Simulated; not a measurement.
# SiC (F-43m): B_Si, q = −1, part 2 of 2

Wanted: the geometry of B_Si at charge −1 in SiC (F-43m), and the states that it brings. We take a cell of 54 host atoms with 1 Si taken out and 1 B put in.

Plane-wave PAW DFT, r2SCAN; relaxation and single points of a defect supercell at fixed charge in a uniform background.

So far: Starting point; Relaxation, r2SCAN.

## 3. Levels and charges at this geometry

Level of this step: plane-wave PAW DFT, r2SCAN; single point of a charged defect supercell on the structure relaxed with r2SCAN; PAW set soft_1.

This run also reports how far each state near the gap is spread.

File qm1.point/input.yaml:

```yaml
crystal:
  checkpoint: "../qm1.relax.run"
  host: checkpoint
total_charge: -1
basis:
  ecutwfc: 500
  xc_grid: 2
hamiltonian:
  xc: r2scan
  pseudopotentials: { kind: paw, paw: { folder: soft_1 } }
kpoints:
  mp_grid: { grid: [2, 2, 2], shift: [0.5, 0.5, 0.5] }
scf:
  occupations: { method: fixed }
  max_iter: 60
output:
  forces: true
  eigenvalues: true
  charged_corrections:
    epsilon: 7.06
    static_epsilon: 10.43
    defect_position: [0.333333, 0.666667, 0.666667]
  eigenstates: { localisation: true }
  populations: true
  band_densities: [{ bands: [v1, v1] }, { bands: [c1, c1] }]
  write_density: true
  write_potential: true
  volumetric_format: npy
checkpoint:
  read: "../qm1.relax.run"
  write: "../qm1.point.run"
  compress: false
  write_wavefunctions: false
  write_every: 100000
```

Command:

```bash
> dft run input.yaml --threads 4 --pin off --max-ram 7536MiB --backend cpu --events-out ev --progress --plain --runs-dir out
```

Numbers of over 12 decimals in the logs are rounded to 6 here.

Log:

```text
[...]
crystal.checkpoint: the structure is that of <dir>, a `relax` run, at its step 5: its result, under r2scan at a charge of -1 e; 54 atoms read, 0 with a starting moment; crystal.structure_sha256 for this input is
[...]
Crystal: 54 atoms, lattice volume = 558.142 Å³
Basis set: ecut = 500 eV, 14163 PW (Γ), exchange–correlation on 144×144×144 points (8 copies of the dense FFT grid, shifted against one another)
Bands: 162, of which v1, the nominal top of the filled ones, is band 108 counted from 1 (107 counted from 0)
Symmetry: 1 space group operations
[...]
k-points: 4 of 8 (time reversal used)
[...]
SCF iter   1: F=—  HF=-23571.410122 eV  |F-HF|=—  |Δ(HF+E_count)|=         —  Δρ=6.44e-7  dr2=2.05e-9  dr2_τ=4.25e-11  ethr=3.00e-12  ⟨swp⟩=3.0  Hψ=1523  notcnv=0
[...]
SCF iter   2: F=-23571.410122 eV  HF=-23571.410122 eV  |F-HF|=5.78e-10  |Δ(HF+E_count)|=  9.71e-10  Δρ=4.15e-7  dr2=8.51e-10  dr2_τ=1.51e-11  ethr=1.00e-12  ⟨swp⟩=7.0  Hψ=2758  notcnv=0
SCF 1 converged in 2 iterations: F = -23571.410122 eV  dr2 = 8.51e-10
[...]
SCF converged after 2 iterations
Free energy (F): -23571.410122 eV
[...]
Internal energy: -23571.410122 eV  (E = F + TS)
E sigma→0 (E₀):  -23571.410122 eV
Fermi energy:    9.243528 eV
[...]
--- Forces (eV/Å), atoms counted from 1 ---
  atom   1  Si    -0.00129943     0.00102961    -0.00020972
  atom   2  C      0.00049178    -0.00071921     0.00142286
  [... 15 atoms left out ...]
  atom  18  C      0.00624050     0.00057201     0.00258807
  [... 6 atoms left out ...]
  atom  25  Si    -0.00096008    -0.00159405    -0.00027933
  [... 3 atoms left out ...]
  atom  29  Si    -0.00020899    -0.00123100    -0.00233904
  atom  30  C     -0.00285722     0.00804194     0.00295659
  [... 3 atoms left out ...]
  atom  34  C      0.00166883     0.00460875     0.00800670
  atom  35  B      0.00275795     0.00129172    -0.00208539
  atom  36  C     -0.00069332     0.00174179     0.00719691
  [... 10 atoms left out ...]
  atom  47  Si    -0.00030578    -0.00041847    -0.00209596
  [... 3 atoms left out ...]
  atom  51  Si    -0.00138813    -0.00171164    -0.00252158
  [... 1 atom left out ...]
  atom  53  Si    -0.00109371    -0.00091030    -0.00308400
  [... 1 atom left out ...]
  max |Σ_I F_I| component: 4.27e-3 eV/Å
--- Charged-cell corrections in eV (Makov–Payne, q = -1.000 e, ε = 7.060 of the electrons, 10.430 with the ions) ---
[...]
E_corr1          = +0.357746  (monopole, q²α_M/2εL)
  F Makov-Payne    = n/a  (the rows are of the electrons' constant alone; dft place-levels tells what screens the charge)
[...]
--- Band table (eV) ---
[...]
[... further k-points left out ...]
--- Löwdin populations: 54 sites ---
  site symbol       q [e]
     0     Si      2.9616
     1      C      4.9789
  [... 15 atoms left out ...]
    17      C      4.8202
  [... 6 atoms left out ...]
    24     Si      2.9733
  [... 3 atoms left out ...]
    28     Si      2.9735
    29      C      4.8202
  [... 3 atoms left out ...]
    33      C      4.8202
    34      B      2.9254
    35      C      4.8207
  [... 10 atoms left out ...]
    46     Si      2.9733
  [... 3 atoms left out ...]
    50     Si      2.9733
  [... 1 atom left out ...]
    52     Si      2.9734
  [... 1 atom left out ...]
  spilling = 0.009944 (of n_electrons = 216.000000)
--- Band densities, each state counted as filled ---
  window                                       electrons  max residual (eV)  cut levels
  bands: [v1, v1]                               2.000000             2.3e-9           1
  bands: [c1, c1]                               2.000000             2.8e-5           1
```

Run time: 24 s. Hardware: 4 threads of Arm Neoverse V1, shared host; peak memory 2.4 GiB; 92 s of CPU time.

States next to the filling edge at the first k-point, on the run's own zero (eigenstates.tsv). The participation number counts the atoms that a state is spread over, of 54; bands count from 0.

```csv
spin,band,energy (eV),occupation,participation,largest share on,share
both,102,8.434,2.00,37.3,C36,0.06
both,103,8.624,2.00,26.9,C36,0.10
both,104,8.655,2.00,40.9,C34,0.04
both,105,8.656,2.00,40.9,C36,0.04
both,106,9.243,2.00,33.7,C34,0.07
both,107,9.243,2.00,33.7,C18,0.07
both,108,12.078,0.00,49.4,Si45,0.03
both,109,12.078,0.00,49.4,Si7,0.03
both,110,12.101,0.00,49.3,Si9,0.03
both,111,12.835,0.00,50.7,Si11,0.03
both,112,12.845,0.00,49.9,Si19,0.03
```

Under r2SCAN at the first k-point of a 2×2×2 shifted mesh, the highest filled state is spread over 34 of 54 atoms, and the lowest empty one, 2.83 eV above it, is spread over 49 of 54 atoms.

Valence electrons by atom (Löwdin), nearest atoms first, with the excess over far atoms of the same element, which can also hold differences between inequivalent host sites (the log counts sites from 0):

| atom | distance from the centre (Å) | electrons | excess |
| --- | --- | --- | --- |
| B35 | 0.01 | 2.925 | - |
| C30 | 1.77 | 4.820 | -0.157 |
| C36 | 1.78 | 4.821 | -0.156 |
| C34 | 1.78 | 4.820 | -0.157 |
| C18 | 1.79 | 4.820 | -0.157 |
| Si47 | 3.03 | 2.973 | 0.010 |
| Si53 | 3.04 | 2.973 | 0.010 |
| Si51 | 3.04 | 2.973 | 0.010 |

Smooth density of the highest filled band in the ac plane at fractional y = 0.667, through the centre, with atoms of Si and B within 0.45 Å of it.

Ten steps, logarithmic in the rise over the least value, from '0' (0.01 × 1e-2 Å⁻³) to '9' (3.62 × 1e-2 Å⁻³), each cell a mean:
```
33212332332113331221133432
66531013566421002454211124
78763103678753102566421025
78886412578875312467653124
57998652368987531357775313
35799976326898752125787632
12589998632588874102577752
11357887754257764211356652
22234555677424553231123432
55322223688631222454201113
56642014689863102566420013
56754213689975312467642113
46765422479997531356765311
13567642246898752124677531
10256663212578874101467652
11135554211357764210256652
32112332232234543332023432
55420002455321222565300113
67642002567641003577530014
57764201467764103577753103
46775421357875312467765311
12567642124677531235777630
10256664211467652102577752
21135554221245553111356653
```
Columns run along a (9.2 Å), rows up along c (9.2 Å). Atoms in or near the plane, at fractional coordinates: Si at (0.00, 0.00), Si at (0.00, 0.33), Si at (0.00, 0.67), Si at (0.33, 0.00), Si at (0.33, 0.34), B at (0.33, 0.67), Si at (0.67, 0.00), Si at (0.66, 0.34), Si at (0.66, 0.67).

Smooth density of the lowest empty band in the ac plane at fractional y = 0.667, through the centre, with atoms of Si and B within 0.45 Å of it.

Ten steps, logarithmic in the rise over the least value, from '_' (0.84 × 1e-3 Å⁻³) to '@' (8.53 × 1e-3 Å⁻³), each cell a mean:
```
++**%%%%%%%%@@@@##==##@@@@@@@@@@@@**++%%@@@@@@@@@@%%
##++%%%%%%%%@@@@@@****%%@@@@@@@@@@%%++##@@@@@@@@@@@@
##++##%%%%%%%%%%%%##++##%%@@@@@@@@%%**++%%@@@@@@@@@@
##++**##############****##%%@@@@@@%%##++**%%@@@@@@%%
##++**##########**********##%%@@@@%%##****##%%@@@@%%
**++**##**++++****====++******%%@@%%**++******##%%%%
++++####**----**++::__++************====************
--**######++++**++--==++**##%%##**----**####%%%%##++
++**%%%%##****####++****####%%@@%%**==##%%%%%%@@@@%%
##**%%%%%%######**++++**####%%@@@@%%++##%%%%@@@@@@@@
%%****%%%%%%####**==::++####%%%%%%%%**++##%%@@@@@@@@
%%****##%%%%%%####**++**####%%%%%%%%##****%%%%@@@@@@
%%##**####%%%%%%%%##########%%%%%%%%####**##%%@@@@@@
%%**********##%%%%####******##%%%%##**********%%@@@@
**++**##************++**++++++******++************##
--**##%%%%%%%%##==--**##########**--==**######%%##++
++##@@@@@@@@@@@@%%==##%%%%%%@@@@@@**++##%%%%%%@@@@%%
##**%%@@@@@@@@@@@@****%%@@@@@@@@@@%%**##%%@@@@@@@@@@
%%**##%%@@@@@@@@%%##++##@@@@@@@@@@%%****##%%@@@@@@@@
##****##%%%%@@%%%%##****%%@@@@@@@@%%##++**%%%%@@@@%%
##****####%%%%%%%%##****##%%@@@@@@%%##****####%%%%%%
##**********##%%##**++++++++##%%@@%%**++******##%%%%
++++**##****++****====******++++##**--==******++****
::++########%%**--::**##%%%%%%##**--==####%%%%%%##==
```
Columns run along a (9.2 Å), rows up along c (9.2 Å). Atoms in or near the plane, at fractional coordinates: Si at (0.00, 0.00), Si at (0.00, 0.33), Si at (0.00, 0.67), Si at (0.33, 0.00), Si at (0.33, 0.34), B at (0.33, 0.67), Si at (0.67, 0.00), Si at (0.66, 0.34), Si at (0.66, 0.67).

Valence density in the ac plane at fractional y = 0.667, through the centre, with atoms of Si and B within 0.45 Å of it. It is the smooth field of the valence electrons, not physical close to the nuclei.

Ten even steps from '0' (0.1 e/Å³) to '9' (1.0 e/Å³), each cell a mean:
```
01221121101211121111211121
33210001233210001333200012
35531000256420001355310001
36752000257631001257631001
36996211248974211358863211
46898543358997422357986422
25777665466777631246666531
02443345345434431013333330
11221123444311121112211121
33210001365310001233200012
45531000256420001355310001
36752000247742001257631001
36885311258985211358863211
46897532257997532358986422
25666642136666631146666531
02443332013433331013433420
01221111111211121112211121
33210001233210001333200012
45521000245420001355310001
36752000247641001257631001
36885211247974211358863111
46897532247997532358986422
25676642135666641246666531
02443442013433431013433430
```
Columns run along a (9.2 Å), rows up along c (9.2 Å). Atoms in or near the plane, at fractional coordinates: Si at (0.00, 0.00), Si at (0.00, 0.33), Si at (0.00, 0.67), Si at (0.33, 0.00), Si at (0.33, 0.34), B at (0.33, 0.67), Si at (0.67, 0.00), Si at (0.66, 0.34), Si at (0.66, 0.67).

From the caveats of place-levels on the r2SCAN run of this state at a 2×2×2 shifted mesh, each cut to its opening words:

- charge −1: it parts from the run at its places by a charge that spreads by about 2.4 Å along one vector (1.3 Å or more is wide), by its potential at epsilon 7.06, taken [...]

## 4. What came out

```yaml
charge: −1
total_moment: none, the run has no spin polarisation
energy_gained_in_the_first_finished_relaxation_of_this_state_as_set_up: 2.06 eV, from the randomly displaced start
largest_displacement_from_the_ideal_sites: 0.11 Å
neighbours_of_b35: C 1.78, C 1.78, C 1.78, C 1.78, Si 3.04, Si 3.04, Si 3.04, Si 3.04, Si 3.04, Si 3.04, Si 3.04, Si 3.04, Si 3.04, Si 3.04 Å
move_of_b35_off_its_site: 0.00 Å
highest_filled_state_at_the_first_k_point: spread over 34 of 54 atoms
lowest_empty_state_at_the_first_k_point: 2.83 eV above it, spread over 49 of 54 atoms
```

**Reading.** At charge −1 the cell relaxes by 2.06 eV from its start (a figure that depends in part on that start) in its first finished relaxation; after the last one (r2SCAN) atoms stand up to 0.11 Å from the ideal sites; at the first k-point the highest filled state is spread over 34 of 54 atoms and the lowest empty one lies 2.83 eV above it. place-levels (r2SCAN) holds charge −1 at 0 μB, and puts (0/−1) at 0.20 eV above the valence top, with a gap of 1.71 eV. The energy fell by 2.064 eV from the randomly displaced start; against the sites as typed, C36 ends farthest off, by 0.11 Å, once the mean shift is taken out. Against a neutral run at the same places, place-levels reads the difference in charge as wide (2.43 Å where it is widest against the cell, wide from 1.31 Å); the carrier so read can be that of either run. Keep in mind: r2SCAN makes the gap too small and tends to spread out bound carriers.

[Logs are printed without paths, hosts, clocks, repeated set-up lines and the standing remarks that a program may print on its own settings, such as how far it seeks lower states.]

[Hosts, paths, dates, database ids (printed as entryN), source tags and the programs' standing remarks are cut or masked in the printed files.]

[A defect's name tells the site on which it was built; relaxed atoms can leave that site.]

[For some hosts the program warned that the k-mesh of the response run may be too coarse for force constants and the static dielectric constant; such warnings are not shown here.]
